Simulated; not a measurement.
**H_i (bond centre, by Cl) in NaCl (Fm-3m), charge −1**

How does the lattice of NaCl (Fm-3m) respond to H_i (bond centre, by Cl) at charge −1, and which states lie at the filling edge? The model is a cell of 54 host atoms with 1 H put in.

Main program and level: unnamed code; plane-wave PAW DFT, PBEsol; relaxation and single points of a defect supercell at fixed charge in a uniform background.

### Step 1. Set-up

The cell holds 55 atoms: 27 Na, 27 Cl and 1 H. Its edges and angles: a = 11.883 Å, b = 11.883 Å, c = 11.883 Å, α = 60.0°, β = 60.0°, γ = 60.0°. It derives from NaCl (space group Fm-3m). Nearest the centre at fractional (0.417, 0.583, 0.583): H55 at 0.00 Å, Cl28 at 1.40 Å, Na35 at 1.40 Å, Na51 at 3.13 Å, Na47 at 3.13 Å, Na29 at 3.13 Å, Na33 at 3.13 Å, Cl16 at 3.13 Å. The cell carries charge −1.

Known beforehand: the electronic dielectric constant, 2.56, and the static one, 6.02, from a response run on this crystal (DFPT, PBEsol) at that run's own cell.

The cell's shortest repeat is 11.9 Å.

### Step 2. Relaxing the atoms, PBEsol

Each atom starts 0.05 Å or so off its site in a random direction: a symmetric start keeps its symmetry, and would miss off-centre moves and Jahn–Teller distortions. Forces are taken at one point at (¼, ¼, ¼). The cell holds 1 electron more than the neutral one, with a uniform background that keeps it neutral on the whole.

Contents of qm1.relax/input.yaml:

```yaml
crystal:
  lattice:
    - [0.0, 8.4028819, 8.4028819]
    - [8.4028819, 0.0, 8.4028819]
    - [8.4028819, 8.4028819, 0.0]
  atoms:
    - { symbol: Na, position: [0.0, 0.0, 0.0] }
    - { symbol: Cl, position: [0.16666667, 0.16666667, 0.16666667] }
    - { symbol: Na, position: [0.0, 0.0, 0.33333333] }
    - { symbol: Cl, position: [0.16666667, 0.16666667, 0.5] }
    - { symbol: Na, position: [0.0, 0.0, 0.66666667] }
    - { symbol: Cl, position: [0.16666667, 0.16666667, 0.83333333] }
    - { symbol: Na, position: [0.0, 0.33333333, 0.0] }
    - { symbol: Cl, position: [0.16666667, 0.5, 0.16666667] }
    - { symbol: Na, position: [0.0, 0.33333333, 0.33333333] }
    - { symbol: Cl, position: [0.16666667, 0.5, 0.5] }
    - { symbol: Na, position: [0.0, 0.33333333, 0.66666667] }
    - { symbol: Cl, position: [0.16666667, 0.5, 0.83333333] }
    - { symbol: Na, position: [0.0, 0.66666667, 0.0] }
    - { symbol: Cl, position: [0.16666667, 0.83333333, 0.16666667] }
    - { symbol: Na, position: [0.0, 0.66666667, 0.33333333] }
    - { symbol: Cl, position: [0.16666667, 0.83333333, 0.5] }
    - { symbol: Na, position: [0.0, 0.66666667, 0.66666667] }
    - { symbol: Cl, position: [0.16666667, 0.83333333, 0.83333333] }
    - { symbol: Na, position: [0.33333333, 0.0, 0.0] }
    - { symbol: Cl, position: [0.5, 0.16666667, 0.16666667] }
    - { symbol: Na, position: [0.33333333, 0.0, 0.33333333] }
    - { symbol: Cl, position: [0.5, 0.16666667, 0.5] }
    - { symbol: Na, position: [0.33333333, 0.0, 0.66666667] }
    - { symbol: Cl, position: [0.5, 0.16666667, 0.83333333] }
    - { symbol: Na, position: [0.33333333, 0.33333333, 0.0] }
    - { symbol: Cl, position: [0.5, 0.5, 0.16666667] }
    - { symbol: Na, position: [0.33333333, 0.33333333, 0.33333333] }
    - { symbol: Cl, position: [0.5, 0.5, 0.5] }
    - { symbol: Na, position: [0.33333333, 0.33333333, 0.66666667] }
    - { symbol: Cl, position: [0.5, 0.5, 0.83333333] }
    - { symbol: Na, position: [0.33333333, 0.66666667, 0.0] }
    - { symbol: Cl, position: [0.5, 0.83333333, 0.16666667] }
    - { symbol: Na, position: [0.33333333, 0.66666667, 0.33333333] }
    - { symbol: Cl, position: [0.5, 0.83333333, 0.5] }
    - { symbol: Na, position: [0.33333333, 0.66666667, 0.66666667] }
    - { symbol: Cl, position: [0.5, 0.83333333, 0.83333333] }
    - { symbol: Na, position: [0.66666667, 0.0, 0.0] }
    - { symbol: Cl, position: [0.83333333, 0.16666667, 0.16666667] }
    - { symbol: Na, position: [0.66666667, 0.0, 0.33333333] }
    - { symbol: Cl, position: [0.83333333, 0.16666667, 0.5] }
    - { symbol: Na, position: [0.66666667, 0.0, 0.66666667] }
    - { symbol: Cl, position: [0.83333333, 0.16666667, 0.83333333] }
    - { symbol: Na, position: [0.66666667, 0.33333333, 0.0] }
    - { symbol: Cl, position: [0.83333333, 0.5, 0.16666667] }
    - { symbol: Na, position: [0.66666667, 0.33333333, 0.33333333] }
    - { symbol: Cl, position: [0.83333333, 0.5, 0.5] }
    - { symbol: Na, position: [0.66666667, 0.33333333, 0.66666667] }
    - { symbol: Cl, position: [0.83333333, 0.5, 0.83333333] }
    - { symbol: Na, position: [0.66666667, 0.66666667, 0.0] }
    - { symbol: Cl, position: [0.83333333, 0.83333333, 0.16666667] }
    - { symbol: Na, position: [0.66666667, 0.66666667, 0.33333333] }
    - { symbol: Cl, position: [0.83333333, 0.83333333, 0.5] }
    - { symbol: Na, position: [0.66666667, 0.66666667, 0.66666667] }
    - { symbol: Cl, position: [0.83333333, 0.83333333, 0.83333333] }
    - { symbol: H, position: [0.416667, 0.583333, 0.583333] }
  host:
    repeats: [3, 3, 3]
    atoms:
      - { symbol: Na, position: [0.0, 0.0, 0.0] }
      - { symbol: Cl, position: [0.5, 0.5, 0.5] }
total_charge: -1
basis:
  ecutwfc: 420
  xc_grid: 2
hamiltonian:
  xc: pbesol
  pseudopotentials: { kind: paw, paw: { folder: soft_1 }, xc_functional: pbe }
kpoints:
  mp_grid: { grid: [1, 1, 1], shift: [0.25, 0.25, 0.25] }
scf:
  occupations: { method: fixed }
  max_iter: 80
output:
  forces: true
  charged_corrections:
    epsilon: 2.56
    static_epsilon: 6.02
    defect_position: [0.416667, 0.583333, 0.583333]
relax:
  f_tol: 0.02
  max_steps: 80
  random_displacement: { amplitude: 0.05, seed: 5131 }
checkpoint:
  write: "../qm1.relax.run"
  compress: false
  write_wavefunctions: true
  write_every: 100000
```

Run with:

```console
dft run input.yaml --threads 4 --pin off --max-ram 7536MiB --backend cpu --events-out ev --progress --plain --runs-dir out
```

Numbers of over 12 decimals in the logs are rounded to 6 here.

Log:

```text
[... repeated set-up lines and file paths are left out, and long positions are rounded to six places ...]
Engine: dft, x86_64-unknown-linux-gnu
Pseudopotentials: kind: paw
Pseudopotential: Na, paw, valence charge 9, recommended cutoff 420 eV (normal), soft_1/Na.paw
Pseudopotential: Cl, paw, valence charge 7, recommended cutoff 420 eV (normal), soft_1/Cl.paw
Pseudopotential: H, paw, valence charge 1, recommended cutoff 420 eV (normal), soft_1/H.paw
Functional definition: PBEsol
  exchange = pbesol_x
  correlation = pbesol_c
Crystal: 55 atoms, lattice volume = 1186.628 Å³
Basis set: ecut = 420 eV, 23289 PW (Γ), exchange–correlation on 160×160×160 points (8 copies of the dense FFT grid, shifted against one another)
Bands: 272, of which v1, the nominal top of the filled ones, is band 217 counted from 1 (216 counted from 0)
Symmetry: 1 space group operations
k-points: 1
Non-local potential: Na, projectors of the file, l = 0: 3, l = 1: 2, l = 2: 1
Non-local potential: Cl, projectors of the file, l = 0: 2, l = 1: 2, l = 2: 1
Non-local potential: H, projectors of the file, l = 0: 2, l = 1: 1
PAW form: soft (Blöchl's): semilocal exchange-correlation on the pseudo side does not see the compensation charge
PAW frozen core: Na, regenerated for the run's functional, and the local potential with it (the file was generated under x = pbe(κ = 0.804, μ = 0.219515), c = pbe(β = 0.066725))
PAW frozen core: Cl, regenerated for the run's functional, and the local potential with it (the file was generated under x = pbe(κ = 0.804, μ = 0.219515), c = pbe(β = 0.066725))
PAW one-centre angular grid: Na, 110 points (default); XC on 64 Gauss nodes
PAW one-centre angular grid: Cl, 110 points (default); XC on 64 Gauss nodes
PAW one-centre angular grid: H, 110 points (default); XC on 64 Gauss nodes
Initial density: superposition of atomic densities (chi_scale 0.1, normalization cell, long waves kept (reshape's long-wave potential 0.04 eV rms))
Initial wavefunctions: pseudopotential atomic-orbital guess
Functional: x = pbesol(κ = 0.804, μ = 0.123457), c = pbesol(β = 0.046)
SCF iter   1: F=—  HF=-68617.204340 eV  |F-HF|=—  |Δ(HF+E_count)|=         —  Δρ=7.09e-2  dr2=5.23e1  ethr=3.10e-3  ⟨swp⟩=5.0  Hψ=790  notcnv=0  defer=53
preconditioner: auto → Resta (q_TF=auto, 2.307 Å⁻¹)  ε∞=3.5  [insulator: Δε(μ)=0.631 eV  Ē_g=8.698 eV  n_scr=258 (ndim 8)  ℏωp=13.8 eV  f_vac=0.000  ε∞_Penn≈3.5]
SCF iter   2: F=—  HF=-68595.571569 eV  |F-HF|=—  |Δ(HF+E_count)|=    2.16e1  Δρ=2.32e-2  dr2=8.17e0  ethr=3.10e-3  ⟨swp⟩=3.0  Hψ=518  notcnv=0  defer=53
SCF iter   3: F=—  HF=-68592.237630 eV  |F-HF|=—  |Δ(HF+E_count)|=    3.33e0  Δρ=8.71e-3  dr2=1.60e0  ethr=1.88e-3  ⟨swp⟩=3.0  Hψ=490  notcnv=0  defer=53
SCF iter   4: F=—  HF=-68592.247620 eV  |F-HF|=—  |Δ(HF+E_count)|=   9.99e-3  Δρ=8.98e-3  dr2=2.80e0  ethr=3.69e-4  ⟨swp⟩=5.0  Hψ=345  notcnv=0  defer=53
SCF iter   5: F=—  HF=-68591.863416 eV  |F-HF|=—  |Δ(HF+E_count)|=   3.84e-1  Δρ=1.67e-3  dr2=4.95e-2  ethr=3.69e-4  ⟨swp⟩=3.0  Hψ=403  notcnv=0  defer=53
SCF iter   6: F=—  HF=-68591.878411 eV  |F-HF|=—  |Δ(HF+E_count)|=   1.50e-2  Δρ=1.59e-3  dr2=7.86e-2  ethr=1.14e-5  ⟨swp⟩=4.0  Hψ=342  notcnv=0  defer=53
SCF iter   7: F=—  HF=-68591.871871 eV  |F-HF|=—  |Δ(HF+E_count)|=   6.54e-3  Δρ=1.41e-4  dr2=4.97e-4  ethr=1.14e-5  ⟨swp⟩=3.0  Hψ=339  notcnv=0  defer=53
SCF iter   8: F=—  HF=-68591.872783 eV  |F-HF|=—  |Δ(HF+E_count)|=   9.12e-4  Δρ=5.15e-5  dr2=6.15e-5  ethr=1.15e-7  ⟨swp⟩=2.0  Hψ=447  notcnv=0  defer=53
SCF iter   9: F=-68591.872783 eV  HF=-68591.872785 eV  |F-HF|=1.61e-6  |Δ(HF+E_count)|=   1.29e-6  Δρ=1.18e-5  dr2=2.94e-6  ethr=2.30e-9  ⟨swp⟩=5.0  Hψ=820  notcnv=0
SCF 1 converged in 9 iterations: F = -68591.872783 eV  dr2 = 2.94e-6
  greatest PAW one-centre occupation: 0.999 electrons in one spin orbital (limit 2), on the Na atom at site 34 (counted from 0), in its partial waves of l = 0
relax step   1: F+E_penalty+E_count = -68591.87278305 eV  Δ(F+E_penalty+E_count) = +0.000e0 eV  max|allowed force component| = 6.056e0 eV/Å  Δτ_max = 0.0000 Å  (9 SCF iters, dr2 threshold 1.00e-5 eV, accepted)
[... the SCF cycles and remarks between the steps are left out from here to the last step ...]
relax step   2: F+E_penalty+E_count = -68593.16970466 eV  Δ(F+E_penalty+E_count) = -1.297e0 eV  max|allowed force component| = 3.368e0 eV/Å  Δτ_max = 0.1833 Å  (6 SCF iters, dr2 threshold 1.00e-4 eV, accepted)
relax step   3: F+E_penalty+E_count = -68593.95057674 eV  Δ(F+E_penalty+E_count) = -7.809e-1 eV  max|allowed force component| = 3.069e0 eV/Å  Δτ_max = 0.2000 Å  (7 SCF iters, dr2 threshold 1.00e-4 eV, accepted)
relax step   4: F+E_penalty+E_count = -68594.78074320 eV  Δ(F+E_penalty+E_count) = -8.302e-1 eV  max|allowed force component| = 2.176e0 eV/Å  Δτ_max = 0.1955 Å  (5 SCF iters, dr2 threshold 1.00e-4 eV, accepted)
relax step   5: F+E_penalty+E_count = -68595.37723871 eV  Δ(F+E_penalty+E_count) = -5.965e-1 eV  max|allowed force component| = 7.058e-1 eV/Å  Δτ_max = 0.1913 Å  (5 SCF iters, dr2 threshold 1.00e-4 eV, accepted)
relax step   6: F+E_penalty+E_count = -68595.61143331 eV  Δ(F+E_penalty+E_count) = -2.342e-1 eV  max|allowed force component| = 9.056e-1 eV/Å  Δτ_max = 0.1945 Å  (5 SCF iters, dr2 threshold 5.24e-5 eV, accepted)
relax step   7: F+E_penalty+E_count = -68595.72682096 eV  Δ(F+E_penalty+E_count) = -1.154e-1 eV  max|allowed force component| = 7.528e-1 eV/Å  Δτ_max = 0.2000 Å  (5 SCF iters, dr2 threshold 8.63e-5 eV, accepted)
relax step   8: F+E_penalty+E_count = -68595.86057454 eV  Δ(F+E_penalty+E_count) = -1.338e-1 eV  max|allowed force component| = 5.235e-1 eV/Å  Δτ_max = 0.1995 Å  (4 SCF iters, dr2 threshold 1.00e-4 eV, accepted)
relax step   9: F+E_penalty+E_count = -68595.99805420 eV  Δ(F+E_penalty+E_count) = -1.375e-1 eV  max|allowed force component| = 3.550e-1 eV/Å  Δτ_max = 0.1960 Å  (4 SCF iters, dr2 threshold 1.00e-4 eV, accepted)
relax step  10: F+E_penalty+E_count = -68596.14025286 eV  Δ(F+E_penalty+E_count) = -1.422e-1 eV  max|allowed force component| = 2.371e-1 eV/Å  Δτ_max = 0.2000 Å  (5 SCF iters, dr2 threshold 5.79e-5 eV, accepted)
relax step  11: F+E_penalty+E_count = -68596.28136325 eV  Δ(F+E_penalty+E_count) = -1.411e-1 eV  max|allowed force component| = 1.971e-1 eV/Å  Δτ_max = 0.2000 Å  (5 SCF iters, dr2 threshold 2.51e-5 eV, accepted)
relax step  12: F+E_penalty+E_count = -68596.41051255 eV  Δ(F+E_penalty+E_count) = -1.291e-1 eV  max|allowed force component| = 1.409e-1 eV/Å  Δτ_max = 0.2000 Å  (5 SCF iters, dr2 threshold 1.73e-5 eV, accepted)
relax step  13: F+E_penalty+E_count = -68596.47812685 eV  Δ(F+E_penalty+E_count) = -6.761e-2 eV  max|allowed force component| = 2.550e-2 eV/Å  Δτ_max = 0.1980 Å  (5 SCF iters, dr2 threshold 1.01e-5 eV, accepted)
relax step  14: F+E_penalty+E_count = -68596.48018676 eV  Δ(F+E_penalty+E_count) = -2.060e-3 eV  max|allowed force component| = 1.622e-2 eV/Å  Δτ_max = 0.0385 Å  (7 SCF iters, accepted)
relax step  15: F+E_penalty+E_count = -68596.47960794 eV  Δ(F+E_penalty+E_count) = +5.788e-4 eV  max|allowed force component| = 2.309e-2 eV/Å  Δτ_max = 0.0226 Å  (5 SCF iters, rejected (line search))
SCF iter   1: F=—  HF=-68596.480441 eV  |F-HF|=—  |Δ(HF+E_count)|=         —  Δρ=4.97e-4  dr2=2.13e-3  ethr=5.98e-6  ⟨swp⟩=5.0  Hψ=452  notcnv=0  defer=53
SCF iter   2: F=—  HF=-68596.479825 eV  |F-HF|=—  |Δ(HF+E_count)|=   6.15e-4  Δρ=2.64e-4  dr2=5.90e-4  ethr=4.90e-7  ⟨swp⟩=2.0  Hψ=292  notcnv=0  defer=53
SCF iter   3: F=—  HF=-68596.479620 eV  |F-HF|=—  |Δ(HF+E_count)|=   2.05e-4  Δρ=3.28e-5  dr2=2.02e-5  ethr=1.36e-7  ⟨swp⟩=2.0  Hψ=417  notcnv=0  defer=50
SCF iter   4: F=—  HF=-68596.480403 eV  |F-HF|=—  |Δ(HF+E_count)|=   7.82e-4  Δρ=2.81e-5  dr2=1.34e-5  ethr=4.65e-9  ⟨swp⟩=3.0  Hψ=444  notcnv=0  defer=47
SCF iter   5: F=—  HF=-68596.480399 eV  |F-HF|=—  |Δ(HF+E_count)|=   4.10e-6  Δρ=1.11e-5  dr2=2.10e-6  ethr=3.08e-9  ⟨swp⟩=2.0  Hψ=311  notcnv=0  defer=47
SCF iter   6: F=-68596.480398 eV  HF=-68596.480398 eV  |F-HF|=3.23e-8  |Δ(HF+E_count)|=   7.20e-7  Δρ=1.60e-6  dr2=4.66e-8  ethr=2.30e-11  ⟨swp⟩=3.0  Hψ=959  notcnv=0
SCF 16 converged in 6 iterations: F = -68596.480398 eV  dr2 = 4.66e-8
relax step  16: F+E_penalty+E_count = -68596.48039795 eV  Δ(F+E_penalty+E_count) = -2.112e-4 eV  max|allowed force component| = 3.846e-3 eV/Å  Δτ_max = 0.0099 Å  (6 SCF iters, accepted)
NSCF: frozen V_eff on 1 k-points
the band table was solved once a step of the walk had ended and its energy, with any forces and stress, was formed, with the checks that follow a solve (1284 applications of the Hamiltonian). They found nothing against the state; [...]
SCF converged after 6 iterations
Free energy (F): -68596.480398 eV
Harris-Foulkes:  -68596.480398 eV  (|F-HF|=3.23e-8)
Internal energy: -68596.480398 eV  (E = F + TS)
E sigma→0 (E₀):  -68596.480398 eV
Fermi energy:    4.043410 eV
--- Per-component energies (eV) ---
  E_band       = -6262.899760
  E_kinetic    = 7230.064881
  E_local      = -45083.708227  (includes V_loc(G=0)·N_el)
  E_nonlocal   = 8383.939374
  E_hartree    = 15192.170537
  E_xc         = -3892.859280
  E_vxc        = -4453.466362  (∫ρ·V_xc dr)
  E_paw        = -24980.850832  (= ΣΔE_a)
  E_vpaw       = -2724.074682  (= ΣTr[D̂ρ^β])
  E_aug_tail   = 0.002436  (compensation charges beyond the density's cutoff)
  E_ewald      = -25448.833689
  E_core_change = 3.594402  (= ΣΔE_core)
  E_smearing   = -0.000000  (= −TS)
  E_closure    = 0.000000  (closes the sum)
  E_deformation_potential = -10.236848  (in the stress; not in F)
  Σ components = -68596.480398   (vs F -68596.480398, Δ=0.00e0)
--- Forces (eV/Å), atoms counted from 1 ---
  atom   1  Na     0.00041157    -0.00064562    -0.00167285
  atom   2  Cl    -0.00036858     0.00071715     0.00050493
  [... 9 atoms left out ...]
  atom  12  Cl     0.00067913     0.00078364     0.00099389
  [... 15 atoms left out ...]
  atom  28  Cl     0.00227402     0.00154555    -0.00043991
  atom  29  Na     0.00105004     0.00102782     0.00178381
  atom  30  Cl    -0.00279290    -0.00384551    -0.00325917
  [... 2 atoms left out ...]
  atom  33  Na     0.00020710    -0.00154953     0.00139194
  atom  34  Cl    -0.00059132     0.00055690    -0.00066073
  atom  35  Na     0.00241483    -0.00055883     0.00305058
  [... 11 atoms left out ...]
  atom  47  Na    -0.00042132     0.00221407     0.00299285
  [... 3 atoms left out ...]
  atom  51  Na     0.00018681     0.00063766     0.00040575
  [... 3 atoms left out ...]
  atom  55  H      0.00070773     0.00088417     0.00051991
  max |Σ_I F_I| component: 1.16e-4 eV/Å
--- Charged-cell corrections in eV (Makov–Payne, q = -1.000 e, ε = 6.020) ---
  F (periodic)     = -68596.480398  (uncorrected; the corrections below are reported, never added to it)
  E_corr1          = +0.326282  (monopole, q²α_M/2εL)
  F Makov-Payne    = -68596.154116  (F + E_corr1; no measured alignment; for a localised charge, not one spread in a band: unchecked)
  no potential alignment in this run, which stands beside a crystal: run the host's input off dft write-host-input, and read the two finished runs by dft place-levels (neither reads a slab, a wire or a sheet, whose cell leaves a vacuum)
--- Band table (eV) ---
  k-point 0: bands = ["-47.5878", "-47.5875", "-47.5870", "-47.5867", [... 264 left out ...] "10.9942", "10.9944", "11.0433", "11.1024"]
--- Relaxed structure (16 steps of the walk, 15 accepted, 0 SCFs on fresh bases) ---
  F+E_penalty+E_count = -68596.48039795 eV   max|allowed force component| = 3.846e-3 eV/Å
  atoms:
    - { symbol: Na, position: [0.002018, 0.003820, -0.007455] }
    - { symbol: Cl, position: [0.167500, 0.169370, 0.162902] }
    [... 9 atoms left out ...]
    - { symbol: Cl, position: [0.126807, 0.515990, 0.844124] }
    [... 15 atoms left out ...]
    - { symbol: Cl, position: [0.514176, 0.516022, 0.456728] }
    - { symbol: Na, position: [0.343174, 0.344991, 0.673182] }
    - { symbol: Cl, position: [0.513719, 0.515505, 0.843651] }
    [... 2 atoms left out ...]
    - { symbol: Na, position: [0.332305, 0.671440, 0.326618] }
    - { symbol: Cl, position: [0.500219, 0.835084, 0.497261] }
    - { symbol: Na, position: [0.343508, 0.638756, 0.673485] }
    [... 11 atoms left out ...]
    - { symbol: Na, position: [0.636941, 0.345310, 0.673505] }
    [... 3 atoms left out ...]
    - { symbol: Na, position: [0.670013, 0.671845, 0.326347] }
    [... 3 atoms left out ...]
    - { symbol: H, position: [0.416400, 0.418245, 0.746391] }
```

Wall time 2.4 min (4 threads of Intel Xeon Platinum 8375C at 2.90GHz (Ice Lake), shared host); peak memory 2 GiB; 8.6 min of CPU time.

The steps of the relaxation:

```
step  energy less that of the first step (eV)  largest force component (eV/Å)
   1                                   0.0000                          6.0563
   2                                  -1.2969                          3.3681
   3                                  -2.0778                          3.0695
   4                                  -2.9080                          2.1759
   5                                  -3.5045                          0.7058
   6                                  -3.7386                          0.9056
   7                                  -3.8540                          0.7528
   8                                  -3.9878                          0.5235
   9                                  -4.1253                          0.3550
  10                                  -4.2675                          0.2371
  11                                  -4.4086                          0.1971
  12                                  -4.5377                          0.1409
  13                                  -4.6053                          0.0255
  14                                  -4.6074                          0.0162
  15                                  -4.6068                          0.0231
  16                                  -4.6076                          0.0038
```

Relaxation step 15 was tried and not accepted.

The atoms that moved most (Å, from the sites as typed, ahead of the random displacement, the mean shift of all atoms taken out):

```
atom      dx      dy      dz  length
 H55  -0.010   1.365  -1.386   1.945
Cl28  -0.222  -0.248   0.258   0.421
Cl12   0.232  -0.248  -0.197   0.392
Cl30   0.224   0.199   0.249   0.389
Cl24  -0.222   0.206  -0.196   0.361
Na25  -0.170  -0.196   0.190   0.321
Na47   0.165  -0.196  -0.145   0.294
Na29   0.159   0.134   0.184   0.278
```

The largest force component ends at 0.0038 eV/Å, within the tolerance of 0.02 eV/Å. The energy fell by 4.61 eV, counted from the randomly displaced start.

Neighbours of H55 at the end:

```
atom  distance (Å)
Na29         2.132
Na35         2.140
Na47         2.140
Na25         2.140
Cl24         2.810
Cl12         2.810
Cl28         2.811
Cl30         2.832
```

[end of part 1 of 2]

[Logs are printed without paths, hosts, clocks, repeated set-up lines and the standing remarks that a program may print on its own settings, such as how far it seeks lower states.]

[Hosts, paths, dates, database ids (printed as entryN), source tags and the programs' standing remarks are cut or masked in the printed files.]

[A defect's name tells the site on which it was built; relaxed atoms can leave that site.]

[For some hosts the program warned that the k-mesh of the response run may be too coarse for force constants and the static dielectric constant; such warnings are not shown here.]
